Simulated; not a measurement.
## Magnetic state of LiMnO2 from several starts

A self-consistent run ends on one state, which hangs on the start. Several orders of LiMnO2 are therefore started and their energies compared.

Program: an electronic-structure code. Level of theory: LDA with U = 5.2 eV on Mn d; plane-wave spin-polarised DFT, collinear, default PAW files, self-consistent single point. Results are calculated unless marked as measured.

## 1. The starting structure

Symmetry: I4_1md, No. 109, tetragonal system. Conventional cell: a = 4.086 Å, b = 4.086 Å, c = 8.448 Å, α = 90.00°, β = 90.00°, γ = 90.00°. Nearest to Li lie 6 O at 2.05 to 2.27 Å. Mn has 6 O at 1.96 to 2.05 Å nearest. Nearest to O lie 3 Mn at 1.96 to 2.05 Å and 3 Li at 2.05 to 2.27 Å. Nearest to O lie 3 Mn at 1.97 to 2.05 Å and 3 Li at 2.05 to 2.25 Å. Farther neighbours and most contacts between anions are not listed.

Structure file:

```cif
data_structure
_symmetry_space_group_name_H-M 'I4_1md'
_symmetry_Int_Tables_number 109
_cell_length_a 4.0855
_cell_length_b 4.0855
_cell_length_c 8.4481
_cell_angle_alpha 90.000
_cell_angle_beta 90.000
_cell_angle_gamma 90.000
_cell_volume 141.01
loop_
_atom_site_label
_atom_site_type_symbol
_atom_site_symmetry_multiplicity
_atom_site_Wyckoff_symbol
_atom_site_fract_x
_atom_site_fract_y
_atom_site_fract_z
_atom_site_occupancy
Li1 Li 4 a 0.50000 0.00000 0.00084 1
Mn1 Mn 4 a 0.00000 0.50000 0.00012 1
O1 O 4 a 0.00000 0.00000 0.98272 1
O2 O 4 a 0.50000 0.50000 0.01737 1
```

## 2. Run 1 (ferro ++)

The first start has every moment pointing the same way.

File input.yaml:

```yaml
crystal:
  lattice:
    - [-2.0427649393, 2.0427649393, 4.2240672666]
    - [2.0427649393, -2.0427649393, 4.2240672666]
    - [2.0427649393, 2.0427649393, -4.2240672666]
  atoms:
    - { symbol: Li, position: [0.25084443, 0.75084444, 0.5] }
    - { symbol: Li, position: [0.50084443, 0.50084443, 0.0] }
    - { symbol: Mn, position: [0.7501228, 0.2501228, 0.5], spin: 4.5 }
    - { symbol: Mn, position: [0.0001228, 0.0001228, 0.0], spin: 4.5 }
    - { symbol: O, position: [0.23271504, 0.23271504, 0.0] }
    - { symbol: O, position: [0.76736596, 0.76736596, 0.0] }
    - { symbol: O, position: [0.51736595, 0.01736595, 0.5] }
    - { symbol: O, position: [0.98271504, 0.48271504, 0.5] }
magnetization:
  spin_polarized: true
kpoints:
  mp_grid: { grid: [10, 10, 10] }
hamiltonian:
  xc: lda
  hubbard:
    sites: [{ species: Mn, l: d, u_eff: 5.2 }]
    projectors: ortho-atomic
scf:
  occupations: { method: fermi_dirac, width: 0.1 }
checkpoint:
  write: ground.run
  compress: false
  write_wavefunctions: false
  write_every: 100000
```

Command:

```sh
$ dft run input.yaml --threads 4 --pin off --max-ram 8192MiB --backend cpu --events-out ev --progress --plain --runs-dir out
```

Numbers of over 12 decimals in the logs are rounded to 6 here.

What it wrote:

```text
Engine: dft, aarch64-unknown-linux-gnu
Pseudopotentials: kind: paw
Pseudopotential: Li, paw, valence charge 3, recommended cutoff 420 eV (normal), Li.paw
Pseudopotential: Mn, paw, valence charge 15, recommended cutoff 420 eV (normal), Mn.paw
Pseudopotential: O, paw, valence charge 6, recommended cutoff 420 eV (normal), O.paw
Functional definition: SPW92
  exchange = slater_x
  correlation = pw_c
Crystal: 8 atoms, lattice volume = 70.506 Å³
Basis set: ecut = 420 eV, 1363 PW (Γ)
Bands: 43, of which v1, the nominal top of the filled ones, is band 30 counted from 1 (29 counted from 0)
Symmetry: 8 space group operations
Space group: I41md (ITA 109), of the structure as read, at distance tolerance 4.1e-5 Å
Magnetic group: BNS 109.239 (UNI 899), of the structure as read, at distance tolerance 4.1e-5 Å
k-points: 102 of 1000 (time reversal used)
Non-local potential: Li, projectors of the file, l = 0: 3, l = 1: 2, l = 2: 1
Non-local potential: Mn, projectors of the file, l = 0: 3, l = 1: 2, l = 2: 3, l = 3: 1
Non-local potential: O, projectors of the file, l = 0: 2, l = 1: 2, l = 2: 1
PAW form: soft (Blöchl's): semilocal exchange-correlation on the pseudo side does not see the compensation charge
PAW frozen core: Mn, regenerated for the run's functional, and the local potential with it (the file was generated under x = pbe(κ = 0.804, μ = 0.219515), c = pbe(β = 0.066725))
PAW frozen core: O, regenerated for the run's functional, and the local potential with it (the file was generated under x = pbe(κ = 0.804, μ = 0.219515), c = pbe(β = 0.066725))
PAW one-centre angular grid: Li, 110 points (default); XC on 64 Gauss nodes
PAW one-centre angular grid: Mn, 590 points (default); XC on 64 Gauss nodes
PAW one-centre angular grid: O, 110 points (default); XC on 64 Gauss nodes
Initial density: superposition of atomic densities (chi_scale 0.1, normalization cell, long waves kept (reshape's long-wave potential 0.01 eV rms))
Starting moments: Σ|m| = 9 μB on 2 of 8 sites
Initial wavefunctions: pseudopotential atomic-orbital guess
Functional: x = slater, c = lda
SCF iter   1: F=—  HF=-10309.474569 eV  |F-HF|=—  |Δ(HF+E_count)|=         —  Δρ=1.01e-1 (↑1.01e-1 ↓8.84e-2)  dr2=2.06e1  dr2_m=2.13e-1  M=8.003 μB ∫|m|=8.646 μB  β_m=1.00  ethr=3.10e-3  ⟨swp⟩=5.3  Hψ=30333  notcnv=0  defer=111
preconditioner: auto → Kerker (q_TF=auto, 2.656 Å⁻¹)  [metal: Δε(μ)=0.008 eV  Ē_g=13.508 eV  σ=0.100 eV  W_gap=0.02  n_scr=22 (ndim 8)  ℏωp=28.0 eV  f_vac=0.000  D(μ)=1.68/eV (n_scr^D=10)]
spin=Collinear: Kerker preconditioning applied to the charge; magnetization (m = ρ↑ − ρ↓) channel mixes plain (no charge-response kernel on spin).
SCF iter   2: F=—  HF=-10306.642902 eV  |F-HF|=—  |Δ(HF+E_count)|=    2.83e0  Δρ=4.16e-2 (↑4.16e-2 ↓1.72e-2)  dr2=1.89e0  dr2_m=1.81e-1  M=8.000 μB ∫|m|=8.943 μB  β_m=1.00  ethr=3.10e-3  ⟨swp⟩=2.8  Hψ=19337  notcnv=0  defer=811
SCF iter   3: F=—  HF=-10306.384333 eV  |F-HF|=—  |Δ(HF+E_count)|=   2.59e-1  Δρ=1.44e-2 (↑1.44e-2 ↓1.22e-2)  dr2=3.82e-1  dr2_m=8.02e-3  M=8.000 μB ∫|m|=8.944 μB  β_m=1.00  ethr=3.10e-3  ⟨swp⟩=2.5  Hψ=12746  notcnv=0  defer=811
SCF iter   4: F=—  HF=-10306.519096 eV  |F-HF|=—  |Δ(HF+E_count)|=   1.35e-1  Δρ=9.26e-3 (↑9.26e-3 ↓4.31e-3)  dr2=5.80e-2  dr2_m=6.34e-3  M=8.000 μB ∫|m|=8.906 μB  β_m=0.30  ethr=6.37e-4  ⟨swp⟩=2.5  Hψ=16631  notcnv=0  defer=811
Mixer restart at iter 4: flushing history
spin-set hold released at iteration 4 (site moments contracting): the magnetisation degrees of freedom join the quasi-Newton model from the next iteration; the mixer history was flushed
SCF iter   5: F=—  HF=-10306.574621 eV  |F-HF|=—  |Δ(HF+E_count)|=   5.55e-2  Δρ=7.16e-3 (↑7.16e-3 ↓3.11e-3)  dr2=3.40e-2  dr2_m=4.72e-3  M=8.000 μB ∫|m|=8.883 μB  β_m=0.65  ethr=9.66e-5  ⟨swp⟩=1.6  Hψ=9952  notcnv=0  defer=809
SCF iter   6: F=—  HF=-10306.642200 eV  |F-HF|=—  |Δ(HF+E_count)|=   6.76e-2  Δρ=2.65e-3 (↑2.65e-3 ↓1.12e-3)  dr2=2.35e-3  dr2_m=1.79e-3  M=8.000 μB ∫|m|=8.798 μB  β_m=0.82  ethr=5.66e-5  ⟨swp⟩=2.0  Hψ=13811  notcnv=0  defer=809
SCF iter   7: F=—  HF=-10306.644983 eV  |F-HF|=—  |Δ(HF+E_count)|=   2.78e-3  Δρ=1.54e-3 (↑1.54e-3 ↓1.11e-3)  dr2=3.16e-3  dr2_m=1.54e-4  M=8.000 μB ∫|m|=8.772 μB  β_m=0.74  ethr=3.91e-6  ⟨swp⟩=2.0  Hψ=16072  notcnv=0  defer=809
SCF iter   8: F=—  HF=-10306.644415 eV  |F-HF|=—  |Δ(HF+E_count)|=   5.69e-4  Δρ=5.20e-4 (↑5.20e-4 ↓1.61e-4)  dr2=1.33e-4  dr2_m=5.46e-5  M=8.000 μB ∫|m|=8.766 μB  β_m=0.79  ethr=3.91e-6  ⟨swp⟩=2.0  Hψ=14830  notcnv=0  defer=809
SCF iter   9: F=—  HF=-10306.644441 eV  |F-HF|=—  |Δ(HF+E_count)|=   2.63e-5  Δρ=1.33e-4 (↑8.34e-5 ↓1.33e-4)  dr2=2.06e-5  dr2_m=4.24e-6  M=8.000 μB ∫|m|=8.761 μB  β_m=0.83  ethr=2.22e-7  ⟨swp⟩=2.4  Hψ=13386  notcnv=0  defer=809
SCF iter  10: F=—  HF=-10306.644443 eV  |F-HF|=—  |Δ(HF+E_count)|=   1.80e-6  Δρ=5.11e-5 (↑5.11e-5 ↓2.95e-5)  dr2=3.54e-6  dr2_m=1.22e-7  M=8.000 μB ∫|m|=8.759 μB  β_m=0.91  ethr=3.43e-8  ⟨swp⟩=2.1  Hψ=13138  notcnv=0  defer=809
SCF iter  11: F=—  HF=-10306.644443 eV  |F-HF|=—  |Δ(HF+E_count)|=   3.44e-8  Δρ=2.05e-5 (↑2.05e-5 ↓1.51e-5)  dr2=7.53e-7  dr2_m=9.53e-9  M=8.000 μB ∫|m|=8.759 μB  β_m=0.96  ethr=5.90e-9  ⟨swp⟩=2.3  Hψ=11590  notcnv=0  defer=809
SCF iter  12: F=—  HF=-10306.644443 eV  |F-HF|=—  |Δ(HF+E_count)|=   1.56e-7  Δρ=1.37e-5 (↑1.37e-5 ↓9.09e-6)  dr2=3.33e-7  dr2_m=6.90e-9  M=8.000 μB ∫|m|=8.759 μB  β_m=0.86  ethr=1.25e-9  ⟨swp⟩=2.6  Hψ=13567  notcnv=0  defer=809
SCF iter  13: F=-10306.644442 eV  HF=-10306.644442 eV  |F-HF|=6.01e-8  |Δ(HF+E_count)|=   5.86e-8  Δρ=7.25e-6 (↑7.25e-6 ↓3.59e-6)  dr2=7.89e-8  dr2_m=3.37e-9  M=8.000 μB ∫|m|=8.759 μB  ethr=1.67e-10  ⟨swp⟩=1.0  Hψ=19661  notcnv=0
SCF 1 converged in 13 iterations: F = -10306.644442 eV  dr2 = 7.89e-8
  greatest PAW one-centre occupation: 1.003 electrons in one spin orbital (limit 2), on the Mn atom at site 3 (counted from 0), in its partial waves of l = 1
SCF converged after 13 iterations
Magnetization: 8.0000 μB (34.0000 up, 26.0000 down)
Absolute magnetization: 8.7748 μB (∫|ρ↑−ρ↓|, with the PAW one-centre terms)
Spin contamination: 0.3427 ħ² per cell (⟨S²⟩ above its minimum at these occupations)
Per-site moments (μB) at R_I (Å): [(0.00228992, 0.844605), (0.00228992, 0.844605), (3.558350, 0.810550), (3.558350, 0.810550), (-0.075089, 0.810550), (-0.074373, 0.811124), (-0.074373, 0.811124), (-0.075089, 0.810550)]
Free energy (F): -10306.644442 eV
Harris-Foulkes:  -10306.644442 eV  (|F-HF|=6.01e-8)
Internal energy: -10306.604265 eV  (E = F + TS)
E sigma→0 (E₀):  -10306.624354 eV
Entropy (-TS):   -0.040177 eV (-5.022 meV/atom)
Fermi energy:    9.973361 eV
--- Per-component energies (eV) ---
  E_band       = -751.297320
  E_kinetic    = 1340.464120
  E_local      = -5907.481302  (includes V_loc(G=0)·N_el)
  E_nonlocal   = 635.815539
  E_hartree    = 2327.620643
  E_xc         = -536.060292
  E_vxc        = -690.004388  (∫ρ·V_xc dr)
  E_hubbard    = 4.062069  (on-site DFT+U / exact-exchange correction)
  E_vhub       = -18.846446  (the Hubbard potential's part of the band-sum identity)
  E_paw        = -3111.886304  (= ΣΔE_a)
  E_vpaw       = -766.478411  (= ΣTr[D̂ρ^β])
  E_aug_tail   = 0.010067  (compensation charges beyond the density's cutoff)
  E_ewald      = -5060.304396
  E_core_change = 1.155592  (= ΣΔE_core)
  E_smearing   = -0.040177  (= −TS)
  E_closure    = 0.000000  (closes the sum)
  Σ components = -10306.644442   (vs F -10306.644442, Δ=0.00e0)
Occupation matrices written to <dir>
```

Elapsed: 26 s, on 4 threads of Arm Neoverse V1, shared host; peak memory 0.75 GiB; 100 s of CPU time.

Reading the cycles: dr2 is the Hartree energy of the density residual (eV), the measure of convergence; HF is the Harris–Foulkes estimate of the energy, which meets the free energy F at convergence.

Site moment by atom:

```csv
atom,site moment (μB)
Li1,0.00
Li2,0.00
Mn3,3.56
Mn4,3.56
O5,-0.08
O6,-0.07
O7,-0.07
O8,-0.08
```

The run ends ferromagnetic, with moments up to 3.56 μB.

## 3. Start 2: antiferro +−

Now an order with opposed moments, at the same cutoff and smearing.

The shells start from the occupation matrices of the lowest run so far, in the hope that the orders share one orbital state.

input.yaml: that of step 2 with these lines changed.

```diff
@@ -9,3 +9,3 @@
     - { symbol: Mn, position: [0.7501228, 0.2501228, 0.5], spin: 4.5 }
-    - { symbol: Mn, position: [0.0001228, 0.0001228, 0.0], spin: 4.5 }
+    - { symbol: Mn, position: [0.0001228, 0.0001228, 0.0], spin: -4.5 }
     - { symbol: O, position: [0.23271504, 0.23271504, 0.0] }
@@ -21,3 +21,34 @@
   hubbard:
-    sites: [{ species: Mn, l: d, u_eff: 5.2 }]
+    occupation_matrices:
+      a2_more:
+        matrix:
+          - [0.7419, 0.0, 0.0, 0.0, 0.0]
+          - [0.0, 0.9969, 0.0, 0.0, 0.0]
+          - [0.0, 0.0, 0.9969, 0.0, 0.0]
+          - [0.0, 0.0, 0.0, 0.8873, 0.0]
+          - [0.0, 0.0, 0.0, 0.0, 0.998]
+      a2_less:
+        matrix:
+          - [0.2096, 0.0, 0.0, 0.0, 0.0]
+          - [0.0, 0.067, 0.0, 0.0, 0.0]
+          - [0.0, 0.0, 0.067, 0.0, 0.0]
+          - [0.0, 0.0, 0.0, 0.1602, 0.0]
+          - [0.0, 0.0, 0.0, 0.0, 0.0611]
+      a3_more:
+        matrix:
+          - [0.7419, 0.0, 0.0, 0.0, 0.0]
+          - [0.0, 0.9969, 0.0, 0.0, 0.0]
+          - [0.0, 0.0, 0.9969, 0.0, 0.0]
+          - [0.0, 0.0, 0.0, 0.8873, 0.0]
+          - [0.0, 0.0, 0.0, 0.0, 0.998]
+      a3_less:
+        matrix:
+          - [0.2096, 0.0, 0.0, 0.0, 0.0]
+          - [0.0, 0.067, 0.0, 0.0, 0.0]
+          - [0.0, 0.0, 0.067, 0.0, 0.0]
+          - [0.0, 0.0, 0.0, 0.1602, 0.0]
+          - [0.0, 0.0, 0.0, 0.0, 0.0611]
+    sites:
+      - { site: 2, l: d, u_eff: 5.2, starting_ns: [{ spin: up, occupation_matrix: a2_more }, { spin: down, occupation_matrix: a2_less }] }
+      - { site: 3, l: d, u_eff: 5.2, starting_ns: [{ spin: up, occupation_matrix: a3_less }, { spin: down, occupation_matrix: a3_more }] }
     projectors: ortho-atomic
@@ -25,2 +56,3 @@
   occupations: { method: fermi_dirac, width: 0.1 }
+  lower_state_search: "off"
 checkpoint:
```

What it wrote:

```text
[...]
Crystal: 8 atoms, lattice volume = 70.506 Å³
Basis set: ecut = 420 eV, 1363 PW (Γ)
Bands: 43, of which v1, the nominal top of the filled ones, is band 30 counted from 1 (29 counted from 0)
Symmetry: 4 space group operations
[...]
k-points: 171 of 1000 (time reversal used)
[...]
Starting moments: Σ|m| = 9 μB on 2 of 8 sites
Starting magnetic order: altermagnet, d-wave, planar spin-momentum locking; spin-degenerate planes through Γ normal to [1 -1 0], [1 1 2] of the run's lattice
[...]
SCF iter   1: F=—  HF=-10309.968738 eV  |F-HF|=—  |Δ(HF+E_count)|=         —  Δρ=1.01e-1 (↑1.01e-1 ↓1.01e-1)  dr2=2.39e1  dr2_m=2.40e-1  M=0.000 μB ∫|m|=8.227 μB  β_m=0.30  ethr=3.10e-3  ⟨swp⟩=5.2  Hψ=52281  notcnv=0  defer=181
[...]
SCF iter   8: F=—  HF=-10306.609040 eV  |F-HF|=—  |Δ(HF+E_count)|=   1.11e-3  Δρ=4.49e-4 (↑4.49e-4 ↓4.49e-4)  dr2=1.79e-4  dr2_m=7.73e-5  M=0.000 μB ∫|m|=8.652 μB  β_m=0.30  ethr=7.63e-7  ⟨swp⟩=2.0  Hψ=23202  notcnv=0  defer=2042
[...]
spin-set hold released at iteration 8 (settled: charge residual and site-moment steps within their bounds): the magnetisation degrees of freedom join the quasi-Newton model from the next iteration; the mixer history was flushed
SCF iter   9: F=—  HF=-10306.609466 eV  |F-HF|=—  |Δ(HF+E_count)|=   4.26e-4  Δρ=4.07e-4 (↑4.07e-4 ↓4.07e-4)  dr2=9.40e-5  dr2_m=7.40e-5  M=0.000 μB ∫|m|=8.650 μB  β_m=0.65  ethr=2.98e-7  ⟨swp⟩=2.0  Hψ=15164  notcnv=0  defer=2042
[...]
SCF iter  15: F=-10306.610175 eV  HF=-10306.610175 eV  |F-HF|=4.61e-9  |Δ(HF+E_count)|=   9.13e-9  Δρ=1.31e-6 (↑1.31e-6 ↓1.31e-6)  dr2=6.56e-9  dr2_m=1.72e-10  M=0.000 μB ∫|m|=8.639 μB  ethr=1.67e-10  ⟨swp⟩=2.0  Hψ=26400  notcnv=0
SCF 1 converged in 15 iterations: F = -10306.610175 eV  dr2 = 6.56e-9
[...]
SCF converged after 15 iterations
Magnetization: 0.0000 μB (30.0000 up, 30.0000 down)
Absolute magnetization: 8.6659 μB (∫|ρ↑−ρ↓|, with the PAW one-centre terms)
[...]
Per-site moments (μB) at R_I (Å): [(-0.00113928, 0.844605), (0.00113929, 0.844605), (3.529352, 0.810550), (-3.529351, 0.810550), (0.00886135, 0.810550), (0.00869665, 0.811124), (-0.00869658, 0.811124), (-0.00886129, 0.810550)]
Free energy (F): -10306.610175 eV
[...]
Internal energy: -10306.568293 eV  (E = F + TS)
E sigma→0 (E₀):  -10306.589234 eV
Entropy (-TS):   -0.041882 eV (-5.235 meV/atom)
Fermi energy:    9.971359 eV
[...]
--- Specified on-site occupations, and those of the state reported ---
  electrons in the specified blocks: 10.3718 specified, 10.3836 found
  site 3 (l=d) ↓: largest change of an orbital's occupation 0.0147; electrons 4.6210 specified, 4.6082 found; spectral distance 0.0148
  site 2 (l=d) ↑: largest change of an orbital's occupation 0.0147; electrons 4.6210 specified, 4.6082 found; spectral distance 0.0148
[...]
Occupation matrices written to <dir>
```

The job ended after 48 s (4 threads; peak memory 1.1 GiB; 3.1 min of CPU time).

Site moment by atom:

```csv
atom,site moment (μB)
Li1,0.00
Li2,0.00
Mn3,3.53
Mn4,-3.53
O5,0.01
O6,0.01
O7,-0.01
O8,-0.01
```

The run ends antiferromagnetic, with moments up to 3.53 μB, 4.28 meV an atom above the first run in free energy.

## 4. Order 3, typed as antiferro q=(0,1/2,0) +−+−

Wavevectors q are in fractions of the reciprocal vectors of the first cell as typed.

The shells start from the occupation matrices of the lowest run so far, in the hope that the orders share one orbital state.

This order needs a doubled cell of 16 atoms.

File input.yaml:

```yaml
crystal:
  lattice:
    - [-2.0427649393, 2.0427649393, 4.2240672666]
    - [4.0855298786, -4.0855298786, 8.4481345332]
    - [2.0427649393, 2.0427649393, -4.2240672666]
  atoms:
    - { symbol: Li, position: [0.25084443, 0.37542222, 0.5] }
    - { symbol: Li, position: [0.25084443, 0.87542222, 0.5] }
    - { symbol: Li, position: [0.50084443, 0.250422215, 0.0] }
    - { symbol: Li, position: [0.50084443, 0.750422215, 0.0] }
    - { symbol: Mn, position: [0.7501228, 0.1250614, 0.5], spin: 4.5 }
    - { symbol: Mn, position: [0.7501228, 0.6250614, 0.5], spin: -4.5 }
    - { symbol: Mn, position: [0.0001228, 6.14e-05, 0.0], spin: 4.5 }
    - { symbol: Mn, position: [0.0001228, 0.5000614, 0.0], spin: -4.5 }
    - { symbol: O, position: [0.23271504, 0.11635752, 0.0] }
    - { symbol: O, position: [0.23271504, 0.61635752, 0.0] }
    - { symbol: O, position: [0.76736596, 0.38368298, 0.0] }
    - { symbol: O, position: [0.76736596, 0.88368298, 0.0] }
    - { symbol: O, position: [0.51736595, 0.008682975, 0.5] }
    - { symbol: O, position: [0.51736595, 0.508682975, 0.5] }
    - { symbol: O, position: [0.98271504, 0.24135752, 0.5] }
    - { symbol: O, position: [0.98271504, 0.74135752, 0.5] }
magnetization:
  spin_polarized: true
kpoints:
  mp_grid: { grid: [10, 5, 10] }
hamiltonian:
  xc: lda
  hubbard:
    occupation_matrices:
      a2_more:
        matrix:
          - [0.7419, 0.0, 0.0, 0.0, 0.0]
          - [0.0, 0.9969, 0.0, 0.0, 0.0]
          - [0.0, 0.0, 0.9969, 0.0, 0.0]
          - [0.0, 0.0, 0.0, 0.8873, 0.0]
          - [0.0, 0.0, 0.0, 0.0, 0.998]
      a2_less:
        matrix:
          - [0.2096, 0.0, 0.0, 0.0, 0.0]
          - [0.0, 0.067, 0.0, 0.0, 0.0]
          - [0.0, 0.0, 0.067, 0.0, 0.0]
          - [0.0, 0.0, 0.0, 0.1602, 0.0]
          - [0.0, 0.0, 0.0, 0.0, 0.0611]
      a3_more:
        matrix:
          - [0.7419, 0.0, 0.0, 0.0, 0.0]
          - [0.0, 0.9969, 0.0, 0.0, 0.0]
          - [0.0, 0.0, 0.9969, 0.0, 0.0]
          - [0.0, 0.0, 0.0, 0.8873, 0.0]
          - [0.0, 0.0, 0.0, 0.0, 0.998]
      a3_less:
        matrix:
          - [0.2096, 0.0, 0.0, 0.0, 0.0]
          - [0.0, 0.067, 0.0, 0.0, 0.0]
          - [0.0, 0.0, 0.067, 0.0, 0.0]
          - [0.0, 0.0, 0.0, 0.1602, 0.0]
          - [0.0, 0.0, 0.0, 0.0, 0.0611]
    sites:
      - { site: 4, l: d, u_eff: 5.2, starting_ns: [{ spin: up, occupation_matrix: a2_more }, { spin: down, occupation_matrix: a2_less }] }
      - { site: 5, l: d, u_eff: 5.2, starting_ns: [{ spin: up, occupation_matrix: a2_less }, { spin: down, occupation_matrix: a2_more }] }
      - { site: 6, l: d, u_eff: 5.2, starting_ns: [{ spin: up, occupation_matrix: a3_more }, { spin: down, occupation_matrix: a3_less }] }
      - { site: 7, l: d, u_eff: 5.2, starting_ns: [{ spin: up, occupation_matrix: a3_less }, { spin: down, occupation_matrix: a3_more }] }
    projectors: ortho-atomic
scf:
  occupations: { method: fermi_dirac, width: 0.1 }
  lower_state_search: "off"
checkpoint:
  write: ground.run
  compress: false
  write_wavefunctions: false
  write_every: 100000
```

What it wrote:

```text
[...]
Crystal: 16 atoms, lattice volume = 141.012 Å³
Basis set: ecut = 420 eV, 2735 PW (Γ)
Bands: 85, of which v1, the nominal top of the filled ones, is band 60 counted from 1 (59 counted from 0)
Symmetry: 2 space group operations
[...]
k-points: 141 of 500 (time reversal used)
[...]
Starting moments: Σ|m| = 18 μB on 4 of 16 sites
[...]
Free energy (F): -20612.623034 eV
[...]
Internal energy: -20612.509699 eV  (E = F + TS)
E sigma→0 (E₀):  -20612.566367 eV
Entropy (-TS):   -0.113336 eV (-7.083 meV/atom)
Fermi energy:    9.885677 eV
[...]
--- Specified on-site occupations, and those of the state reported ---
  electrons in the specified blocks: 20.7436 specified, 20.7229 found
[...]
Occupation matrices written to <dir>
[key lines of the parts left out:]
SCF converged after 16 iterations
Magnetization: 0.0000 μB (60.0000 up, 60.0000 down)
```

Run time: 94 s. Hardware: 4 threads; peak memory 2.4 GiB; 6.2 min of CPU time.

Site moment by atom:

```csv
atom,site moment (μB)
Li1,0.00
Li2,0.00
Li3,0.00
Li4,0.00
Mn5,3.48
Mn6,-3.48
Mn7,3.48
Mn8,-3.48
O9,-0.06
O10,0.06
O11,0.04
O12,-0.04
O13,-0.06
O14,0.06
O15,-0.04
O16,0.04
```

The run ends antiferromagnetic, with moments up to 3.48 μB, 41.6 meV an atom above the first run in free energy.

(Part 1 of 2 ends here.)

[Logs and program files are shortened in this print: banners, set-up blocks, solver, clock and traceback lines can be left out without a mark of their own.]

[Logs are printed without paths, hosts, clocks, repeated set-up lines and the standing remarks that a program may print on its own settings, such as how far it seeks lower states.]

[Hosts, paths, dates, database ids (printed as entryN), source tags and the programs' standing remarks are cut or masked in the printed files.]

[Where a cell is said to come from a database of computed structures, the database is the Materials Project.]
